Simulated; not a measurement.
# MnGa4: exchange against strain, a fit and a prediction

One exchange coupling of MnGa4 was computed for several values of isotropic strain. Fit a simple law to all rows but one, and predict the row left out.

Calculated with an electronic-structure code; PBEsol; plane-wave spin-polarised DFT, collinear, PAW, exchange couplings from one run's states; PAW set soft_1.

In doubt: couplings from runs with rigid moments are approximate, which bears on exchange couplings and what follows from them.

### 1. Starting point

Symmetry: Im-3m, No. 229, cubic system. Conventional cell: a = 5.544 Å, b = 5.544 Å, c = 5.544 Å, α = 90.00°, β = 90.00°, γ = 90.00°. Nearest to Mn lie 8 Ga at 2.40 Å. Nearest to Ga lie 2 Mn at 2.40 Å. Farther neighbours are not listed.

As a file:

```cif
data_structure
_symmetry_space_group_name_H-M 'Im-3m'
_symmetry_Int_Tables_number 229
_cell_length_a 5.5437
_cell_length_b 5.5437
_cell_length_c 5.5437
_cell_angle_alpha 90.000
_cell_angle_beta 90.000
_cell_angle_gamma 90.000
_cell_volume 170.38
loop_
_atom_site_label
_atom_site_type_symbol
_atom_site_symmetry_multiplicity
_atom_site_Wyckoff_symbol
_atom_site_fract_x
_atom_site_fract_y
_atom_site_fract_z
_atom_site_occupancy
Mn1 Mn 2 a 0.00000 0.00000 0.00000 1
Ga1 Ga 8 c 0.25000 0.25000 0.75000 1
```

### 2. The reference run

input.yaml reads:

```yaml
crystal:
  lattice:
    - [-5.54372878, 5.54372878, 5.54372878]
    - [0.0, 0.0, 5.54372878]
    - [0.0, 5.54372878, 0.0]
  atoms:
    - { symbol: Mn, position: [0.0, 0.0, 0.0], spin: 1.0 }
    - { symbol: Mn, position: [0.5, 0.0, 0.0], spin: -1.0 }
    - { symbol: Ga, position: [0.75, 0.0, 0.5] }
    - { symbol: Ga, position: [0.25, 0.0, 0.5] }
    - { symbol: Ga, position: [0.75, 0.5, 0.0] }
    - { symbol: Ga, position: [0.25, 0.5, 0.0] }
    - { symbol: Ga, position: [0.25, 0.0, 0.0] }
    - { symbol: Ga, position: [0.75, 0.0, 0.0] }
    - { symbol: Ga, position: [0.75, 0.5, 0.5] }
    - { symbol: Ga, position: [0.25, 0.5, 0.5] }
magnetization:
  spin_polarized: true
kpoints:
  mp_grid: { grid: [5, 10, 10] }
  band_path:
    path:
      - [0.0, 0.0, 0.0]
      - [0.5, 0.0, 0.5]
      - [0.0, 0.0, 0.5]
      - [0.0, 0.0, 0.0]
      - [0.5, 0.5, 0.5]
      - [0.5, 0.0, 0.5]
      - [0.5, 0.5, 0.5]
    npoints: 11
hamiltonian:
  xc: pbesol
  pseudopotentials: { kind: paw, paw: { folder: soft_1 }, xc_functional: pbe }
scf:
  occupations: { method: fermi_dirac, width: 0.1 }
  lower_state_search: "off"
output:
  write_bands: true
  eigenstates:
    nscf_kmesh: { grid: [5, 10, 10] }
    top_band: c134
    exchange_couplings: { magnetic: [{ species: Mn }] }
checkpoint:
  read: ground.run
```

The run is started by

```
$ dft run input.yaml --threads 4 --pin off --max-ram 8192MiB --backend cpu --events-out ev --progress --plain --runs-dir out
```

Numbers of over 12 decimals in the logs are rounded to 6 here.

What it wrote:

```text
[...]
k-point 0 ↑: bands = [... 63 lower, 9.1334, 9.7063, 9.7063, 9.9204, 9.9204, 9.9204, 11.3113, 11.3113, ... 11 higher]
  k-point 1 ↑: bands = [... 63 lower, 9.1526, 9.3737, 9.5238, 10.1480, 10.2240, 10.3269, 11.3475, 11.3565, ... 11 higher]
  k-point 2 ↑: bands = [... 63 lower, 9.1411, 9.2257, 9.3800, 10.5384, 10.6849, 10.8534, 11.4670, 11.4820, ... 11 higher]
  k-point 27 ↓: bands = [... 63 lower, 9.5452, 9.9081, 9.9549, 12.9894, 12.9894, 13.4015, 13.4775, 13.7546, ... 11 higher]
[key lines of the parts left out:]
SCF converged after 2 iterations
Magnetization: 0.0000 μB (67.0000 up, 67.0000 down)
Free energy (F): -37685.191839 eV
Fermi energy:    11.038957 eV
```

Elapsed: 74 s, on 4 threads of Arm Neoverse V2, shared host; peak memory 1.5 GiB; 4.9 min of CPU time.

No rotation is typed; constrained moments failed or did not fit here, and the run fell back to rigid ones.

The state is antiferromagnetic, the couplings are taken by the formula for rigid moments, and E = −Σ J_ij e_i·e_j over ordered pairs of unit vectors. The series follows the Mn–Mn pairs at 5.54 Å that are the strongest in this run. The other runs scale the cell and the atoms with it by 1 + ε, without relaxing, and converge the same order anew.

### 3. The series

| strain ε (%) | J (meV) | mean-field temperature (K) | largest moment (μB) | cheapest rotation on the mesh | gap |
| --- | --- | --- | --- | --- | --- |
| -4 | 2.771 | 196 | 0.63 | not negative | none |
| -2 | 3.728 | 289 | 0.81 | not negative | none |
| -1 | 4.125 | 334 | 0.91 | not negative | none |
| 0 | 4.477 | 378 | 1.00 | not negative | none |
| +1 | ? | ? | ? | ? | ? |
| +2 | 4.994 | 461 | 1.21 | not negative | none |
| +4 | 5.314 | 545 | 1.43 | not negative | none |

The cheapest rotation is the lowest energy of a small turn of the moments; a negative one marks a state that is not the lowest by its couplings. Wanted: J at strain ε = +1 %.

### 4. The fit

J is a net of several terms, and no law is assured; as a first guess try a power of the distance, |J| ∝ d^(−n), a straight line of ln|J| against ln(1 + ε): ln|J| = a + b ln(1 + ε), with n = −b.

| x = ln(1 + ε) | y = ln\|J\| | x − x̄ | y − ȳ | fit |
| --- | --- | --- | --- | --- |
| -0.04082 | 1.019 | -0.0388 | -0.402 | 1.117 |
| -0.02020 | 1.316 | -0.0182 | -0.106 | 1.279 |
| -0.01005 | 1.417 | -0.00804 | -0.00455 | 1.358 |
| 0 | 1.499 | 0.00201 | 0.0773 | 1.437 |
| 0.01980 | 1.608 | 0.0218 | 0.187 | 1.593 |
| 0.03922 | 1.670 | 0.0412 | 0.249 | 1.745 |

With x̄ = -0.002009 and ȳ = 1.422, least squares gives b = Σ(x − x̄)(y − ȳ)/Σ(x − x̄)² = 7.854 and a = ȳ − b x̄ = 1.437. At x = 0.009950 the line gives y = 1.516, so J = 4.55 meV.

### 5. Outcome

- J predicted by the fit: 4.55 meV
- J of the withheld run: 4.78 meV
- mean-field temperature of the withheld run: 421 K
- largest moment of the withheld run: 1.10 μB
- its cheapest rotation and gap: not negative, none

The fit predicts 4.55 meV, and the withheld run gave 4.78 meV: a miss of 4.8 %. The line holds the rows used within 11 % of J, so the simple law is only rough over this range. No exponent is read from so poor a fit.

**Limits.** Computed site moments are counted inside spheres whose size follows the cell. Couplings at rigid moments can miss size and sign. Atoms were strained with the cell and not relaxed. Temperatures are mean-field values for classical spins, which lie above the model's own transition. Against total energies, these couplings put the other orders at 47 meV («ferro +», self-consistent 25) a magnetic atom above «antiferro q=(1/2,1/2,1/2) +−» (free energies at a smearing of 0.1 eV; pairs out to 9.6 Å, the last 1 Å of which moves the sums by up to 3.3 meV; q in fractions of the reciprocal vectors of the smallest cell). Against total energies, removing the moments altogether costs 32 meV a magnetic atom in free energy at this smearing and 52 meV at zero width, no more than the order of the 49 meV that disordering costs in the model, so a model of fixed moments is doubtful. The cell is a computed entry of a database, at its computed volume; whether it is the phase that this substance takes at low temperature was not checked, so the results belong to this structure alone. The program's own search for lower states was off in the run that this rests on.

[Logs and program files are shortened in this print: banners, set-up blocks, solver, clock and traceback lines can be left out without a mark of their own.]

[Logs are printed without paths, hosts, clocks, repeated set-up lines and the standing remarks that a program may print on its own settings, such as how far it seeks lower states.]

[Hosts, paths, dates, database ids (printed as entryN), source tags and the programs' standing remarks are cut or masked in the printed files.]

[Where a cell is said to come from a database of computed structures, the database is the Materials Project.]
